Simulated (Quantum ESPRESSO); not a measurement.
# Band extrema and thermoelectric coefficients of CdSe, part 4 of 6

How do electrons and holes move in CdSe? Find the band edges, their curvature and the transport coefficients against doping.

Quantum ESPRESSO 7.5; DFT LDA, scalar-relativistic, plane waves, GBRV ultrasoft pseudopotentials.

So far, gap on the ground-state mesh (eV): step 2 (a first look on a coarse mesh) 0.242; step 3 (relaxing the structure) 0.365. The relaxed cell has a = 6.015 Å (conventional setting).

## Step 5: Bands over the whole zone

A mesh of 20×20×20 points at fixed density shows where the extrema lie and feeds the interpolation.

Contents of nscf.in:

```
&CONTROL
  verbosity = 'high'
  calculation = 'nscf'
  prefix      = 'x'
  outdir      = './tmp'
  pseudo_dir  = './pseudo'
/
&SYSTEM
  nbnd = 17
  ibrav       = 0
  nat         = 2
  ntyp        = 2
  ecutwfc     = 40.0
  ecutrho     = 240.0
  occupations = 'smearing'
  smearing    = 'gaussian'
  degauss     = 0.002
/
&ELECTRONS
  diago_full_acc = .true.
  diago_thr_init = 1.0d-9
  conv_thr         = 1.0d-12
  mixing_beta      = 0.7
  electron_maxstep = 100
/
ATOMIC_SPECIES
 Cd    112.4140  Cd.upf
 Se     78.9710  Se.upf
CELL_PARAMETERS angstrom
     0.000000000    3.007511480    3.007511480
     3.007511480    0.000000000    3.007511480
     3.007511480    3.007511480    0.000000000
ATOMIC_POSITIONS crystal
 Cd     0.000000000   0.000000000   0.000000000
 Se     0.750000000   0.750000000   0.750000000
K_POINTS automatic
 20 20 20 0 0 0
```

Run with:

```sh
$ OMP_NUM_THREADS=1 mpirun -n 4 pw.x -nk 4 -in nscf.in > nscf.out
```

The log of the run:

```text
[banner, memory and clock lines left out]
Program PWSCF v.7.5

     Atomic positions and unit cell read from directory:
     ./tmp/x.save/

     Message from routine setup:
     using ibrav=0 with symmetry is DISCOURAGED, use correct ibrav instead

     G-vector sticks info

     bravais-lattice index     =            0
     lattice parameter (alat)  =       8.0375  a.u.
     unit-cell volume          =     367.1542 (a.u.)^3
     number of atoms/cell      =            2
     number of atomic types    =            2
     number of electrons       =        18.00
     number of Kohn-Sham states=           17
     kinetic-energy cutoff     =      40.0000  Ry
     charge density cutoff     =     240.0000  Ry
     Exchange-correlation= SLA  PZ   NOGX NOGC
                           (   1   1   0   0   0   0   0)

     celldm(1)=   8.037503  celldm(2)=   0.000000  celldm(3)=   0.000000
     celldm(4)=   0.000000  celldm(5)=   0.000000  celldm(6)=   0.000000

     crystal axes: (cart. coord. in units of alat)
               a(1) = (   0.000000   0.707107   0.707107 )
               a(2) = (   0.707107   0.000000   0.707107 )
               a(3) = (   0.707107   0.707107   0.000000 )

     reciprocal axes: (cart. coord. in units 2 pi/alat)
               b(1) = ( -0.707107  0.707107  0.707107 )
               b(2) = (  0.707107 -0.707107  0.707107 )
               b(3) = (  0.707107  0.707107 -0.707107 )

     PseudoPot. # 1 for Cd read from file:
     ./pseudo/Cd.upf
     Pseudo is Ultrasoft + core correction, Zval = 12.0
     Using radial grid of  889 points,  6 beta functions with:
                l(1) =   0
                l(2) =   0
                l(3) =   1
                l(4) =   1
                l(5) =   2
                l(6) =   2
     Q(r) pseudized with  6 coefficients,  rinner =    1.000   1.000   1.000
                                                       1.000   1.000

     PseudoPot. # 2 for Se read from file:
     ./pseudo/Se.upf
     Pseudo is Ultrasoft + core correction, Zval =  6.0
     Using radial grid of  877 points,  6 beta functions with:
                l(1) =   0
                l(2) =   0
                l(3) =   1
                l(4) =   1
                l(5) =   2
                l(6) =   2
     Q(r) pseudized with  8 coefficients,  rinner =    1.300   1.300   1.300
                                                       1.300   1.300

     atomic species   valence    mass     pseudopotential
     Cd               12.00   112.41400     Cd( 1.00)
     Se                6.00    78.97100     Se( 1.00)

     24 Sym. Ops. (no inversion) found

   Cartesian axes

     site n.     atom                  positions (alat units)
         1        Cd     tau(   1) = (   0.0000000   0.0000000   0.0000000  )
         2        Se     tau(   2) = (   1.0606602   1.0606602   1.0606602  )

   Crystallographic axes

     site n.     atom                  positions (cryst. coord.)
         1        Cd     tau(   1) = (  0.0000000  0.0000000  0.0000000  )
         2        Se     tau(   2) = (  0.7500000  0.7500000  0.7500000  )

     number of k points=   256  Gaussian smearing, width (Ry)=  0.0020
                       cart. coord. in units 2pi/alat
        k(    1) = (   0.0000000   0.0000000   0.0000000), wk =   0.0002500
        k(    2) = (   0.0353553   0.0353553  -0.0353553), wk =   0.0020000
        k(    3) = (   0.0707107   0.0707107  -0.0707107), wk =   0.0020000
        k(    4) = (   0.1060660   0.1060660  -0.1060660), wk =   0.0020000
        k(    5) = (   0.1414214   0.1414214  -0.1414214), wk =   0.0020000
        k(    6) = (   0.1767767   0.1767767  -0.1767767), wk =   0.0020000
        [...]

                       cryst. coord.
        k(    1) = (   0.0000000   0.0000000   0.0000000), wk =   0.0002500
        k(    2) = (  -0.0000000  -0.0000000   0.0500000), wk =   0.0020000
        k(    3) = (  -0.0000000  -0.0000000   0.1000000), wk =   0.0020000
        k(    4) = (   0.0000000   0.0000000   0.1500000), wk =   0.0020000
        k(    5) = (  -0.0000000  -0.0000000   0.2000000), wk =   0.0020000
        k(    6) = (   0.0000000   0.0000000   0.2500000), wk =   0.0020000
        [...]

     Dense  grid:    23049 G-vectors     FFT dimensions: (  40,  40,  40)

     Smooth grid:    12507 G-vectors     FFT dimensions: (  36,  36,  36)

     Dynamical RAM for                 wfc:       0.41 MB

     Dynamical RAM for     wfc (w. buffer):       0.41 MB

     Dynamical RAM for           str. fact:       0.70 MB

     Dynamical RAM for           local pot:       0.00 MB

     Dynamical RAM for          nlocal pot:       0.86 MB

     Dynamical RAM for                qrad:       2.49 MB

     Dynamical RAM for          rho,v,vnew:       2.52 MB

     Dynamical RAM for           G-vectors:       1.41 MB

     Dynamical RAM for          h,s,v(r/c):       0.05 MB

     Dynamical RAM for          <psi|beta>:       0.01 MB

     Dynamical RAM for                 psi:       0.81 MB

     Dynamical RAM for                hpsi:       0.81 MB

     Dynamical RAM for                spsi:       0.81 MB

     Dynamical RAM for      wfcinit/wfcrot:       0.82 MB

     Dynamical RAM for           addusdens:      16.71 MB

     Check: negative core charge=   -0.000001

     The potential is recalculated from file :
     ./tmp/x.save/charge-density

     negative rho (up, down):  2.192E-02 0.000E+00
     Starting wfcs are   13 randomized atomic wfcs +    4 random wfcs

     Band Structure Calculation
     Davidson diagonalization with overlap

     Computing kpt #:     1  of    64 on this pool

     Computing kpt #:     2  of    64 on this pool

     Computing kpt #:     3  of    64 on this pool

     Computing kpt #:     4  of    64 on this pool

     Computing kpt #:     5  of    64 on this pool

     Computing kpt #:     6  of    64 on this pool

     Computing kpt #:     7  of    64 on this pool

     Computing kpt #:     8  of    64 on this pool

     Computing kpt #:     9  of    64 on this pool

     Computing kpt #:    10  of    64 on this pool

     Computing kpt #:    11  of    64 on this pool

     Computing kpt #:    12  of    64 on this pool

     Computing kpt #:    13  of    64 on this pool

     Computing kpt #:    14  of    64 on this pool

     Computing kpt #:    15  of    64 on this pool

     Computing kpt #:    16  of    64 on this pool

[...]
Computing kpt #:    57  of    64 on this pool

     Computing kpt #:    58  of    64 on this pool

     Computing kpt #:    59  of    64 on this pool

     Computing kpt #:    60  of    64 on this pool

     Computing kpt #:    61  of    64 on this pool

     Computing kpt #:    62  of    64 on this pool

     Computing kpt #:    63  of    64 on this pool

     Computing kpt #:    64  of    64 on this pool

     ethr =  1.00E-09,  avg # of iterations = 48.5

     End of band structure calculation

          k = 0.0000 0.0000 0.0000 (  1471 PWs)   bands (ev):

    -7.4741  -2.6135  -2.6135  -2.6135  -2.1940  -2.1940   5.4274   5.4274
     5.4274   5.7921  11.1985  11.1985  11.1985  15.0074  16.6798  16.6798
    17.3518

          k = 0.0354 0.0354-0.0354 (  1540 PWs)   bands (ev):

    -7.4642  -2.6105  -2.6105  -2.6066  -2.1946  -2.1946   4.9971   5.4034
     5.4034   6.1846  11.1420  11.2369  11.2369  15.1756  16.3636  16.3636
    17.1835

          k = 0.0707 0.0707-0.0707 (  1543 PWs)   bands (ev):

    -7.4352  -2.6012  -2.6012  -2.5841  -2.1953  -2.1953   4.4027   5.3353
     5.3353   6.6611  11.0267  11.3431  11.3431  15.5712  15.9447  15.9447
    16.9116

          k = 0.1061 0.1061-0.1061 (  1546 PWs)   bands (ev):

    -7.3899  -2.5871  -2.5871  -2.5441  -2.1958  -2.1958   3.7871   5.2334
     5.2334   7.0651  10.9573  11.4903  11.4903  15.6309  15.6309  15.7737
    17.0472

     [... levels at further points cut ...]
          k =-0.7071 0.3536 0.0000 (  1564 PWs)   bands (ev):

    -6.9251  -2.4132  -2.3980  -2.2336  -2.1928  -1.6675   1.1579   2.9856
     3.0088  10.4433  10.4887  11.7450  12.8450  15.9522  18.0109  18.5432
    18.7249

     the Fermi energy is     5.6181 ev
     (compare with:     5.5542 eV, computed in scf)

     XML data file, pseudopotentials, collected wavefunctions
```

It took 45 s on 4 MPI ranks of Arm Neoverse V1, shared host; peak memory 0.08 GiB.

Numbers from this step:

| Property | Result |
| --- | --- |
| gap on the band mesh | 0.3646 eV |

## Step 6: Bands along a path

Eigenvalues along a path through the zone show the dispersion between the points of the mesh.

A path through the symmetry points, for the eye.

bands.in, as its differences from nscf.in of step 5:

```diff
@@ -2,3 +2,3 @@
   verbosity = 'high'
-  calculation = 'nscf'
+  calculation = 'bands'
   prefix      = 'x'
@@ -35,3 +35,12 @@
  Se     0.750000000   0.750000000   0.750000000
-K_POINTS automatic
- 20 20 20 0 0 0
+K_POINTS crystal
+ 50
+   0.000000000  0.000000000  0.000000000 1
+  -0.062500000 -0.062500000  0.000000000 1
+  -0.125000000 -0.125000000  0.000000000 1
+  -0.187500000 -0.187500000  0.000000000 1
+  -0.250000000 -0.250000000  0.000000000 1
+  -0.312500000 -0.312500000  0.000000000 1
+  -0.375000000 -0.375000000  0.000000000 1
+  -0.437500000 -0.437500000  0.000000000 1
+      [... 42 more points cut here ...]
```

Run with:

```sh
$ OMP_NUM_THREADS=1 mpirun -n 4 pw.x -nk 4 -in bands.in > bands.out
```

The log of the run:

```text
[banner, memory and clock lines left out]
Program PWSCF v.7.5

     Atomic positions and unit cell read from directory:
     ./tmp/x.save/

     Message from routine setup:
     using ibrav=0 with symmetry is DISCOURAGED, use correct ibrav instead

     G-vector sticks info

     bravais-lattice index     =            0
     lattice parameter (alat)  =       8.0375  a.u.
     unit-cell volume          =     367.1542 (a.u.)^3
     number of atoms/cell      =            2
     number of atomic types    =            2
     number of electrons       =        18.00
     number of Kohn-Sham states=           17
     kinetic-energy cutoff     =      40.0000  Ry
     charge density cutoff     =     240.0000  Ry
     Exchange-correlation= SLA  PZ   NOGX NOGC
                           (   1   1   0   0   0   0   0)

     celldm(1)=   8.037503  celldm(2)=   0.000000  celldm(3)=   0.000000
     celldm(4)=   0.000000  celldm(5)=   0.000000  celldm(6)=   0.000000

     crystal axes: (cart. coord. in units of alat)
               a(1) = (   0.000000   0.707107   0.707107 )
               a(2) = (   0.707107   0.000000   0.707107 )
               a(3) = (   0.707107   0.707107   0.000000 )

     reciprocal axes: (cart. coord. in units 2 pi/alat)
               b(1) = ( -0.707107  0.707107  0.707107 )
               b(2) = (  0.707107 -0.707107  0.707107 )
               b(3) = (  0.707107  0.707107 -0.707107 )

     PseudoPot. # 1 for Cd read from file:
     ./pseudo/Cd.upf
     Pseudo is Ultrasoft + core correction, Zval = 12.0
     Using radial grid of  889 points,  6 beta functions with:
                l(1) =   0
                l(2) =   0
                l(3) =   1
                l(4) =   1
                l(5) =   2
                l(6) =   2
     Q(r) pseudized with  6 coefficients,  rinner =    1.000   1.000   1.000
                                                       1.000   1.000

     PseudoPot. # 2 for Se read from file:
     ./pseudo/Se.upf
     Pseudo is Ultrasoft + core correction, Zval =  6.0
     Using radial grid of  877 points,  6 beta functions with:
                l(1) =   0
                l(2) =   0
                l(3) =   1
                l(4) =   1
                l(5) =   2
                l(6) =   2
     Q(r) pseudized with  8 coefficients,  rinner =    1.300   1.300   1.300
                                                       1.300   1.300

     atomic species   valence    mass     pseudopotential
     Cd               12.00   112.41400     Cd( 1.00)
     Se                6.00    78.97100     Se( 1.00)

     24 Sym. Ops. (no inversion) found

   Cartesian axes

     site n.     atom                  positions (alat units)
         1        Cd     tau(   1) = (   0.0000000   0.0000000   0.0000000  )
         2        Se     tau(   2) = (   1.0606602   1.0606602   1.0606602  )

   Crystallographic axes

     site n.     atom                  positions (cryst. coord.)
         1        Cd     tau(   1) = (  0.0000000  0.0000000  0.0000000  )
         2        Se     tau(   2) = (  0.7500000  0.7500000  0.7500000  )

     number of k points=    50  Gaussian smearing, width (Ry)=  0.0020
                       cart. coord. in units 2pi/alat
        k(    1) = (   0.0000000   0.0000000   0.0000000), wk =   0.0400000
        k(    2) = (   0.0000000   0.0000000  -0.0883883), wk =   0.0400000
        k(    3) = (   0.0000000   0.0000000  -0.1767767), wk =   0.0400000
        k(    4) = (  -0.0000000   0.0000000  -0.2651650), wk =   0.0400000
        k(    5) = (   0.0000000   0.0000000  -0.3535534), wk =   0.0400000
        k(    6) = (   0.0000000  -0.0000000  -0.4419417), wk =   0.0400000
        [...]

                       cryst. coord.
        k(    1) = (   0.0000000   0.0000000   0.0000000), wk =   0.0400000
        k(    2) = (  -0.0625000  -0.0625000   0.0000000), wk =   0.0400000
        k(    3) = (  -0.1250000  -0.1250000   0.0000000), wk =   0.0400000
        k(    4) = (  -0.1875000  -0.1875000   0.0000000), wk =   0.0400000
        k(    5) = (  -0.2500000  -0.2500000   0.0000000), wk =   0.0400000
        k(    6) = (  -0.3125000  -0.3125000   0.0000000), wk =   0.0400000
        [...]

     Dense  grid:    23049 G-vectors     FFT dimensions: (  40,  40,  40)

     Smooth grid:    12507 G-vectors     FFT dimensions: (  36,  36,  36)

     Dynamical RAM for                 wfc:       0.41 MB

     Dynamical RAM for     wfc (w. buffer):       0.41 MB

     Dynamical RAM for           str. fact:       0.70 MB

     Dynamical RAM for           local pot:       0.00 MB

     Dynamical RAM for          nlocal pot:       0.86 MB

     Dynamical RAM for                qrad:       2.49 MB

     Dynamical RAM for          rho,v,vnew:       2.52 MB

     Dynamical RAM for           G-vectors:       1.41 MB

     Dynamical RAM for          h,s,v(r/c):       0.05 MB

     Dynamical RAM for          <psi|beta>:       0.01 MB

     Dynamical RAM for                 psi:       0.81 MB

     Dynamical RAM for                hpsi:       0.81 MB

     Dynamical RAM for                spsi:       0.81 MB

     Dynamical RAM for      wfcinit/wfcrot:       0.82 MB

     Dynamical RAM for           addusdens:      16.71 MB

     Check: negative core charge=   -0.000001

     The potential is recalculated from file :
     ./tmp/x.save/charge-density

     negative rho (up, down):  2.192E-02 0.000E+00
     Starting wfcs are   13 randomized atomic wfcs +    4 random wfcs

     Band Structure Calculation
     Davidson diagonalization with overlap

     Computing kpt #:     1  of    13 on this pool

     Computing kpt #:     2  of    13 on this pool

     Computing kpt #:     3  of    13 on this pool

     Computing kpt #:     4  of    13 on this pool

     Computing kpt #:     5  of    13 on this pool

     Computing kpt #:     6  of    13 on this pool

     Computing kpt #:     7  of    13 on this pool

     Computing kpt #:     8  of    13 on this pool

     Computing kpt #:     9  of    13 on this pool

     Computing kpt #:    10  of    13 on this pool

     Computing kpt #:    11  of    13 on this pool

     Computing kpt #:    12  of    13 on this pool

     Computing kpt #:    13  of    13 on this pool

     ethr =  1.00E-09,  avg # of iterations = 49.5

     End of band structure calculation

          k = 0.0000 0.0000 0.0000 (  1471 PWs)   bands (ev):

    -7.4741  -2.6135  -2.6135  -2.6135  -2.1940  -2.1940   5.4274   5.4274
     5.4274   5.7921  11.1985  11.1985  11.1985  15.0074  16.6798  16.6798
    17.3518

          k = 0.0000 0.0000-0.0884 (  1543 PWs)   bands (ev):

    -7.4535  -2.6043  -2.6042  -2.6042  -2.1981  -2.1918   4.8011   5.3247
     5.3247   6.4499  10.9706  11.3380  11.3380  15.3200  15.7640  16.7094
    17.4876

          k = 0.0000 0.0000-0.1768 (  1547 PWs)   bands (ev):

    -7.3946  -2.5764  -2.5764  -2.5749  -2.2078  -2.1847   4.0638   5.0512
     5.0512   7.2633  10.4634  11.7254  11.7254  14.5335  16.2929  16.7974
    17.8915

          k =-0.0000 0.0000-0.2652 (  1559 PWs)   bands (ev):

    -7.3058  -2.5330  -2.5330  -2.5236  -2.2173  -2.1740   3.3619   4.6819
     4.6819   8.0215   9.9091  12.2950  12.2950  13.6442  16.9401  17.4485
    18.5519

     [... levels at further points cut ...]
          k = 0.0000 0.0000-0.7071 (  1588 PWs)   bands (ev):

    -6.9241  -2.4173  -2.3200  -2.3200  -2.1282  -1.8169   1.0788   3.3984
     3.3984   8.2961   9.0506  14.4170  15.6268  15.6268  17.8074  18.8501
    18.8501

     XML data file, pseudopotentials, collected wavefunctions
```

Elapsed: 9.5 s, on 4 MPI ranks; peak memory 0.09 GiB; 38 s of CPU time.

The electronic bands at the labelled points (eV, zero at the Fermi or highest occupied level of the dense run; v1 is the highest filled band, c1 the lowest empty one):

```
    point     v3     v2     v1    c1    c2
        Γ  -0.19  -0.19  -0.19  0.17  5.58
  halfway  -2.92  -1.33  -1.33  2.96  3.82
        X  -4.54  -2.22  -2.22  2.68  3.43
  halfway  -4.52  -2.52  -2.12  2.97  3.82
        U  -4.49  -2.94  -1.85  3.32  4.88
jump to K  -4.49  -2.94  -1.85  3.32  4.88
  halfway  -3.33  -1.73  -0.66  2.85  5.34
        Γ  -0.19  -0.19  -0.19  0.17  5.58
  halfway  -3.05  -0.64  -0.64  1.92  5.62
        L  -4.91  -1.02  -1.02  1.99  6.14
  halfway  -4.63  -2.35  -1.54  3.56  5.08
        W  -4.46  -2.63  -2.61  4.83  4.87
  halfway  -4.50  -2.44  -2.42  3.45  4.02
        X  -4.54  -2.22  -2.22  2.68  3.43
```

The electronic bands as a text plot (rows in eV, shown from -4.9 to 3.4 only):

```
    3.3 |       ++   +   ++   ++                              +
    2.9 |     ++  +   +++       +                    +         +
    2.6 |    +     +++                              +           +
    2.2 |                        ++               ++
    1.9 |                                   ++++++
    1.5 |  ++                      ++      +
    1.2 |                                ++
    0.8 | +                          +  +
    0.5 |
    0.1 |+                            ++
   -0.2 |**                        ********
   -0.6 |  **                   *****      **
   -0.9 | *  *                **     *  *    *******
   -1.3 |     **            **   **               ****
   -1.6 |  **   **         *    *        **         * *
   -2.0 |         *    ****        **                * **
   -2.3 |    *     ****       **           *          *  *   ****
   -2.6 |              **   **   **                    ******
   -3.0 |     **         ***                *
   -3.3 |                       *
   -3.7 |       **                           **
   -4.0 |         *           **
   -4.4 |          ***********                 *       **********
   -4.7 |                                       *******
         Γ           X  U|K            Γ         L        W     X
```

The path shows a direct gap of 0.36 eV (valence top at Γ, conduction bottom at Γ).

(Part 4 of 6 ends here.)

[Launcher and loader lines and one remark on files are left out of these logs.]

[Logs are printed without paths, hosts, clocks, repeated set-up lines and the standing remarks that a program may print on its own settings, such as how far it seeks lower states.]

[Hosts, paths, dates, database ids (printed as entryN), source tags and the programs' standing remarks are cut or masked in the printed files.]
